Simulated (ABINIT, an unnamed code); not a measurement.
# Dysprosium (P6_3/mmc): electron-phonon coupling

Aim: phonons of metallic Dysprosium (P6_3/mmc) and how strongly they couple to the electrons.

Program: ABINIT 10.8.3. Level of theory: DFT PBEsol, scalar-relativistic, plane waves, PseudoDojo norm-conserving, 4f in core pseudopotentials (the lanthanide files made for PBE). Results are calculated unless marked as measured.

### Step 1. Starting point

The structure is hexagonal, space group P6_3/mmc (No. 194). The conventional cell has a = 3.590 Å, b = 3.590 Å, c = 5.647 Å, α = 90.00°, β = 90.00°, γ = 120.00°. Nearest to Dy lie 12 Dy at 3.50 to 3.59 Å.

Coordinates:

```
Dy
1.0
     3.59030    0.00000    0.00000
    -1.79515    3.10929    0.00000
     0.00000    0.00000    5.64750
Dy
2
Direct
  0.33333 0.66667 0.25000
  0.66667 0.33333 0.75000
```

### Step 2. A first look

A first run with smearing and empty bands tells whether the crystal has a gap, which decides between fixed occupations and smearing later on.

File probe.abi:

```
# ground state
tolvrs 1.0d-08
prtden 1
prtwf 1

# basis, mesh and filling
ecut 19.0
ixc -116133
ngkpt 6 6 4
nshiftk 1
shiftk 0.0 0.0 0.0
istwfk *1
occopt 7
tsmear 0.005
nband 18
nstep 100
diemac 9.0
prtebands 0
prtgsr 0

# cell and atoms
acell 6.784683705 6.784683705 10.67222829
rprim 
    1.0 0.0 0.0
    -0.5 0.8660254038 0.0
    0.0 0.0 1.0
ntypat 1
znucl 66
natom 2
typat 1 1
xred 
    1/3 2/3 0.25
    2/3 1/3 0.75
pp_dirpath "./pseudo"
pseudos "Dy.upf"
```

On the command line:

```bash
$ OMP_NUM_THREADS=1 mpirun -n 4 abinit probe.abi > probe.log
```

Numbers of over 12 decimals in the logs are rounded to 6 here.

probe.abo, the main output file:

```text
[banners, grids, parts of the stress and lines that vanish by symmetry left out]
- input  file    -> probe.abi
- output file    -> probe.abo
- root for input  files -> probei
[...]
Symmetries : space group P6_3/m m c (#194); Bravais hP (primitive hexag.)
[...]
mpw =        1701          nfft =       40500          nkpt =          21
[...]
== DATASET  1 ==================================================================
[...]
cutoff_energies: {ecut:  19.0, pawecutdg:  -1.0, }
[...]
ETOT  1  -86.576379761753    -8.658E+01 4.349E-02 5.556E+00
 ETOT  2  -86.612557167416    -3.618E-02 3.290E-03 1.137E-01
 ETOT  3  -86.612604434136    -4.727E-05 3.926E-03 1.578E-03
 ETOT  4  -86.612604823300    -3.892E-07 1.429E-03 1.274E-05
 ETOT  5  -86.612604826390    -3.090E-09 6.400E-04 1.576E-07
 ETOT  6  -86.612604826432    -4.150E-11 1.529E-04 7.261E-10
 At SCF step    6       vres2   =  7.26E-10 < tolvrs=  1.00E-08 =>converged.
[...]
sigma(1 1)=  1.20334812E-04  sigma(3 2)=  0.00000000E+00
  sigma(2 2)=  1.20334812E-04  sigma(3 1)=  0.00000000E+00
  sigma(3 3)=  1.37371854E-04  sigma(2 1)=  0.00000000E+00
[...]
convergence: {deltae: -4.150E-11, res2:  7.261E-10, residm:  1.529E-04, diffor: null, }
etotal    :  -8.66126048E+01
[...]
sigma(1 1)=  1.20334812E-04  sigma(3 2)=  0.00000000E+00
  sigma(2 2)=  1.20334812E-04  sigma(3 1)=  0.00000000E+00
  sigma(3 3)=  1.37371854E-04  sigma(2 1)=  0.00000000E+00
[...]
- sigma(1 1)=  3.54037241E+00  sigma(3 2)=  0.00000000E+00
- sigma(2 2)=  3.54037240E+00  sigma(3 1)=  0.00000000E+00
- sigma(3 3)=  4.04161947E+00  sigma(2 1)=  0.00000000E+00
[...]
fcart      5.9530672473E-29  3.4370049777E-29 -0.0000000000E+00
           strten      1.2033481240E-04  1.2033481215E-04  1.3737185377E-04
================================================================================

[key lines of the parts left out:]
pressure_GPa:  -3.7075E+00
```

It took 7 s on 4 MPI ranks of Arm Neoverse V1, shared host.

Read from the output:

| Quantity | Value |
| --- | --- |
| volume per atom | 31.52 Å³ |
| pressure | -3.707 GPa |
| gap on the k-mesh | 0 eV |

No gap opens on this mesh, so smearing is kept; the printed pressure holds the stress of the finite basis too.

### Step 3. Relaxation

The harmonic expansion needs vanishing forces, and a free crystal bears no stress, so cell and atoms are brought to rest. Stress is more sensitive to the basis than forces are: the last 3 Ha under the cutoff are smoothed with ecutsm, and the cutoff is raised above that of the later runs.

File relax.abi:

```
# relaxation
ionmov 2
optcell 2
dilatmx 1.08
ntime 40
tolmxf 1.0d-05
tolvrs 1.0d-14
prtwf 0
prtden 0
chksymtnons 0

# basis, mesh and filling
ecut 25.0
ecutsm 3.0
ixc -116133
ngkpt 9 9 6
nshiftk 1
shiftk 0.0 0.0 0.0
istwfk *1
occopt 7
tsmear 0.01
nband 18
nstep 100
diemac 1000000.0
prtebands 0
prtgsr 0

# cell and atoms
acell 6.784683705 6.784683705 10.67222829
rprim 
    1.0 0.0 0.0
    -0.5 0.8660254038 0.0
    0.0 0.0 1.0
ntypat 1
znucl 66
natom 2
typat 1 1
xred 
    1/3 2/3 0.25
    2/3 1/3 0.75
pp_dirpath "./pseudo"
pseudos "Dy.upf"
```

On the command line:

```bash
$ OMP_NUM_THREADS=1 mpirun -n 4 abinit relax.abi > relax.log
```

relax.abo, the main output file:

```text
[banners, grids, parts of the stress and lines that vanish by symmetry left out]
- input  file    -> relax.abi
- output file    -> relax.abo
- root for input  files -> relaxi
[...]
Symmetries : space group P6_3/m m c (#194); Bravais hP (primitive hexag.)
[...]
mpw =        3225          nfft =       69984          nkpt =          48
[...]
== DATASET  1 ==================================================================
[...]
cutoff_energies: {ecut:  25.0, pawecutdg:  -1.0, }
[...]
ETOT  1  -86.580432519662    -8.658E+01 5.150E-02 9.868E+00
 ETOT  2  -86.616921230714    -3.649E-02 3.941E-03 1.326E-01
 ETOT  3  -86.616956407899    -3.518E-05 1.708E-03 2.378E-03
 ETOT  4  -86.616956715809    -3.079E-07 1.095E-03 4.763E-05
 ETOT  5  -86.616956722394    -6.585E-09 3.617E-04 2.365E-07
[...]
At SCF step    9       vres2   =  2.15E-15 < tolvrs=  1.00E-14 =>converged.
[...]
sigma(1 1)=  6.66321387E-05  sigma(3 2)=  0.00000000E+00
  sigma(2 2)=  6.66321385E-05  sigma(3 1)=  0.00000000E+00
  sigma(3 3)=  7.60151154E-05  sigma(2 1)=  0.00000000E+00
[...]
convergence: {deltae:  3.268E-13, res2:  2.152E-15, residm:  8.099E-05, diffor: null, }
etotal    :  -8.66169567E+01
[...]
ETOT  1  -86.617013518378    -8.662E+01 5.005E+01 8.163E-01
[...]
At SCF step    8       vres2   =  1.00E-14 < tolvrs=  1.00E-14 =>converged.
[...]
sigma(1 1)=  5.90509658E-05  sigma(3 2)=  0.00000000E+00
  sigma(2 2)=  5.90509656E-05  sigma(3 1)=  0.00000000E+00
  sigma(3 3)=  6.73022917E-05  sigma(2 1)=  0.00000000E+00
[...]
convergence: {deltae: -1.293E-12, res2:  9.999E-15, residm:  6.807E-05, diffor: null, }
etotal    :  -8.66171328E+01
[...]
ETOT  1  -86.611538210467    -8.661E+01 7.616E+00 4.262E+01
[...]
At SCF step    9       vres2   =  2.10E-15 < tolvrs=  1.00E-14 =>converged.
[...]
sigma(1 1)= -2.08141968E-06  sigma(3 2)=  0.00000000E+00
  sigma(2 2)= -2.08141996E-06  sigma(3 1)=  0.00000000E+00
  sigma(3 3)= -3.67237331E-06  sigma(2 1)=  0.00000000E+00
[...]
convergence: {deltae:  9.379E-13, res2:  2.099E-15, residm:  6.219E-06, diffor: null, }
etotal    :  -8.66177255E+01
[...]
ETOT  1  -86.617716918850    -8.662E+01 1.264E-06 6.673E-02
[...]
At SCF step    8       vres2   =  5.37E-16 < tolvrs=  1.00E-14 =>converged.
[...]
sigma(1 1)=  4.85077931E-07  sigma(3 2)=  0.00000000E+00
  sigma(2 2)=  4.85077658E-07  sigma(3 1)=  0.00000000E+00
  sigma(3 3)= -6.02519243E-07  sigma(2 1)=  0.00000000E+00
[...]
convergence: {deltae:  2.274E-13, res2:  5.373E-16, residm:  1.570E-07, diffor: null, }
etotal    :  -8.66177264E+01
[...]
ETOT  1  -86.617726422889    -8.662E+01 1.058E-07 6.164E-05
[...]
At SCF step    7       vres2   =  5.49E-17 < tolvrs=  1.00E-14 =>converged.
[...]
sigma(1 1)=  3.91209425E-07  sigma(3 2)=  0.00000000E+00
  sigma(2 2)=  3.91209151E-07  sigma(3 1)=  0.00000000E+00
[...]
convergence: {deltae:  2.842E-13, res2:  5.486E-17, residm:  4.623E-08, diffor: null, }
etotal    :  -8.66177264E+01
[...]
ETOT  1  -86.617726293945    -8.662E+01 2.367E-06 1.065E-03
[...]
At SCF step    7       vres2   =  1.25E-15 < tolvrs=  1.00E-14 =>converged.
[...]
convergence: {deltae: -3.553E-13, res2:  1.248E-15, residm:  2.878E-09, diffor: null, }
etotal    :  -8.66177265E+01
[...]
ETOT  1  -86.617726428447    -8.662E+01 8.725E-05 3.375E-04
[...]
At SCF step    7       vres2   =  6.19E-16 < tolvrs=  1.00E-14 =>converged.
[...]
sigma(2 2)= -1.17686285E-07  sigma(3 1)=  0.00000000E+00
  sigma(3 3)= -3.33964471E-07  sigma(2 1)=  0.00000000E+00
[...]
convergence: {deltae: -1.705E-13, res2:  6.194E-16, residm:  9.867E-10, diffor: null, }
etotal    :  -8.66177265E+01
[...]
ETOT  1  -86.617726466718    -8.662E+01 2.540E-09 2.491E-04
[...]
ETOT  6  -86.617726510509     1.990E-13 2.753E-10 2.044E-14
 ETOT  7  -86.617726510509    -3.837E-13 9.092E-11 3.482E-16
 At SCF step    7       vres2   =  3.48E-16 < tolvrs=  1.00E-14 =>converged.
[...]
sigma(1 1)= -5.82883706E-08  sigma(3 2)=  0.00000000E+00
  sigma(2 2)= -5.82886441E-08  sigma(3 1)=  0.00000000E+00
  sigma(3 3)= -5.90383648E-08  sigma(2 1)=  0.00000000E+00
[...]
convergence: {deltae: -3.837E-13, res2:  3.482E-16, residm:  9.092E-11, diffor: null, }
etotal    :  -8.66177265E+01
[...]
At Broyd/MD step   8, gradients are converged :
[...]
sigma(1 1)= -5.82883706E-08  sigma(3 2)=  0.00000000E+00
  sigma(2 2)= -5.82886441E-08  sigma(3 1)=  0.00000000E+00
  sigma(3 3)= -5.90383648E-08  sigma(2 1)=  0.00000000E+00
[...]
- sigma(1 1)= -1.71490307E-03  sigma(3 2)=  0.00000000E+00
- sigma(2 2)= -1.71491112E-03  sigma(3 1)=  0.00000000E+00
- sigma(3 3)= -1.73696866E-03  sigma(2 1)=  0.00000000E+00
[...]
fcart      2.0174250931E-29  1.0482848285E-28 -0.0000000000E+00
           strten     -5.8288370620E-08 -5.8288644075E-08 -5.9038364786E-08
================================================================================

[key lines of the parts left out:]
pressure_GPa:   1.7223E-03
Total energy (etotal) [Ha]= -8.66177265105092E+01
```

It took 2.6 min on 4 MPI ranks; 10 min of CPU time.

Relaxation path:

| step | energy less that of the first step (eV) | largest force (eV/Å) | volume (Å³) |
| --- | --- | --- | --- |
| 1 | 0.0000 | 0.0000 | 63.04 |
| 2 | -0.0048 | 0.0000 | 62.65 |
| 3 | -0.0209 | 0.0000 | 59.79 |
| 4 | -0.0209 | 0.0000 | 59.90 |
| 5 | -0.0209 | 0.0000 | 59.90 |
| 6 | -0.0209 | 0.0000 | 59.89 |
| 7 | -0.0209 | 0.0000 | 59.89 |
| 8 | -0.0209 | 0.0000 | 59.89 |

```
conventional cell, symmetrised  before  after  change
                         a (Å)   3.590  3.531  -1.6 %
                         b (Å)   3.590  3.531  -1.6 %
                         c (Å)   5.647  5.546  -1.8 %
              volume (Å³/atom)   31.52  29.95  -5.0 %
```

The relaxed structure:

```cif
data_structure
_symmetry_space_group_name_H-M 'P 1'
_symmetry_Int_Tables_number 1
_cell_length_a 3.5314
_cell_length_b 3.5314
_cell_length_c 5.5456
_cell_angle_alpha 90.000
_cell_angle_beta 90.000
_cell_angle_gamma 120.000
_cell_volume 59.89
loop_
_atom_site_label
_atom_site_type_symbol
_atom_site_fract_x
_atom_site_fract_y
_atom_site_fract_z
_atom_site_occupancy
Dy1 Dy 0.33333 0.66667 0.25000 1
Dy2 Dy 0.66667 0.33333 0.75000 1
```

This step gave:

```
volume per atom : 29.95 Å³
pressure        : 0.001722 GPa
```

The volume changes by -5.0 % in this run and stands -5.0 % from the first cell.

### Step 4. Ground state

First-order wavefunctions inherit every error of the ground state, hence the very tight tolvrs. Smearing stays on, as the first look found no gap above 0.3 eV.

File gs.abi:

```
# ground state
tolvrs 1.0d-16
prtden 1
prtwf 1

# basis, mesh and filling
ecut 19.0
ixc -116133
ngkpt 9 9 6
nshiftk 1
shiftk 0.0 0.0 0.0
istwfk *1
occopt 7
tsmear 0.01
nband 18
nstep 100
diemac 1000000.0
prtebands 0
prtgsr 0

# cell and atoms
acell 6.673470139 6.673470139 10.47974551
rprim 
    1.0 0.0 0.0
    -0.5 0.8660254038 0.0
    0.0 0.0 1.0
ntypat 1
znucl 66
natom 2
typat 1 1
xred 
    1/3 2/3 0.25
    2/3 1/3 0.75
pp_dirpath "./pseudo"
pseudos "Dy.upf"
```

On the command line:

```bash
$ OMP_NUM_THREADS=1 mpirun -n 4 abinit gs.abi > gs.log
```

gs.abo, the main output file:

```text
[banners, grids, parts of the stress and lines that vanish by symmetry left out]
- input  file    -> gs.abi
- output file    -> gs.abo
- root for input  files -> gsi
[...]
Symmetries : space group P6_3/m m c (#194); Bravais hP (primitive hexag.)
[...]
mpw =        1640          nfft =       40500          nkpt =          48
[...]
== DATASET  1 ==================================================================
[...]
cutoff_energies: {ecut:  19.0, pawecutdg:  -1.0, }
[...]
ETOT  1  -86.582959342901    -8.658E+01 5.654E-02 6.200E+00
 ETOT  2  -86.614876673062    -3.192E-02 5.585E-03 1.225E-01
 ETOT  3  -86.614926113360    -4.944E-05 2.468E-03 4.673E-04
 ETOT  4  -86.614926238895    -1.255E-07 7.163E-04 2.494E-05
 ETOT  5  -86.614926244987    -6.093E-09 3.519E-04 1.027E-07
[...]
ETOT  9  -86.614926245012    -4.832E-13 5.908E-05 6.363E-16
 ETOT 10  -86.614926245012    -4.263E-14 4.449E-05 1.265E-17
 At SCF step   10       vres2   =  1.27E-17 < tolvrs=  1.00E-16 =>converged.
[...]
sigma(1 1)=  5.91877320E-05  sigma(3 2)=  0.00000000E+00
  sigma(2 2)=  5.91877317E-05  sigma(3 1)=  0.00000000E+00
  sigma(3 3)=  5.86454945E-05  sigma(2 1)=  0.00000000E+00
[...]
convergence: {deltae: -4.263E-14, res2:  1.265E-17, residm:  4.449E-05, diffor: null, }
etotal    :  -8.66149262E+01
[...]
sigma(1 1)=  5.91877320E-05  sigma(3 2)=  0.00000000E+00
  sigma(2 2)=  5.91877317E-05  sigma(3 1)=  0.00000000E+00
  sigma(3 3)=  5.86454945E-05  sigma(2 1)=  0.00000000E+00
[...]
- sigma(1 1)=  1.74136320E+00  sigma(3 2)=  0.00000000E+00
- sigma(2 2)=  1.74136319E+00  sigma(3 1)=  0.00000000E+00
- sigma(3 3)=  1.72541002E+00  sigma(2 1)=  0.00000000E+00
[...]
fcart      6.0522752790E-29  1.7471413807E-28 -0.0000000000E+00
           strten      5.9187732015E-05  5.9187731739E-05  5.8645494541E-05
================================================================================

[key lines of the parts left out:]
pressure_GPa:  -1.7360E+00
```

The job ended after 16 s (4 MPI ranks; 63 s of CPU time).

Read from the output:

```yaml
pressure: -1.736 GPa
```

The cell stands at -1.7 GPa: the relaxation ran with a smoothed and higher cutoff, and the difference is a stress of the finite basis.

[end of part 1 of 6]

[Host names and launcher messages were left out of these logs when they were recorded.]

[Logs are printed without paths, hosts, clocks, repeated set-up lines and the standing remarks that a program may print on its own settings, such as how far it seeks lower states.]

[Hosts, paths, dates, database ids (printed as entryN), source tags and the programs' standing remarks are cut or masked in the printed files.]
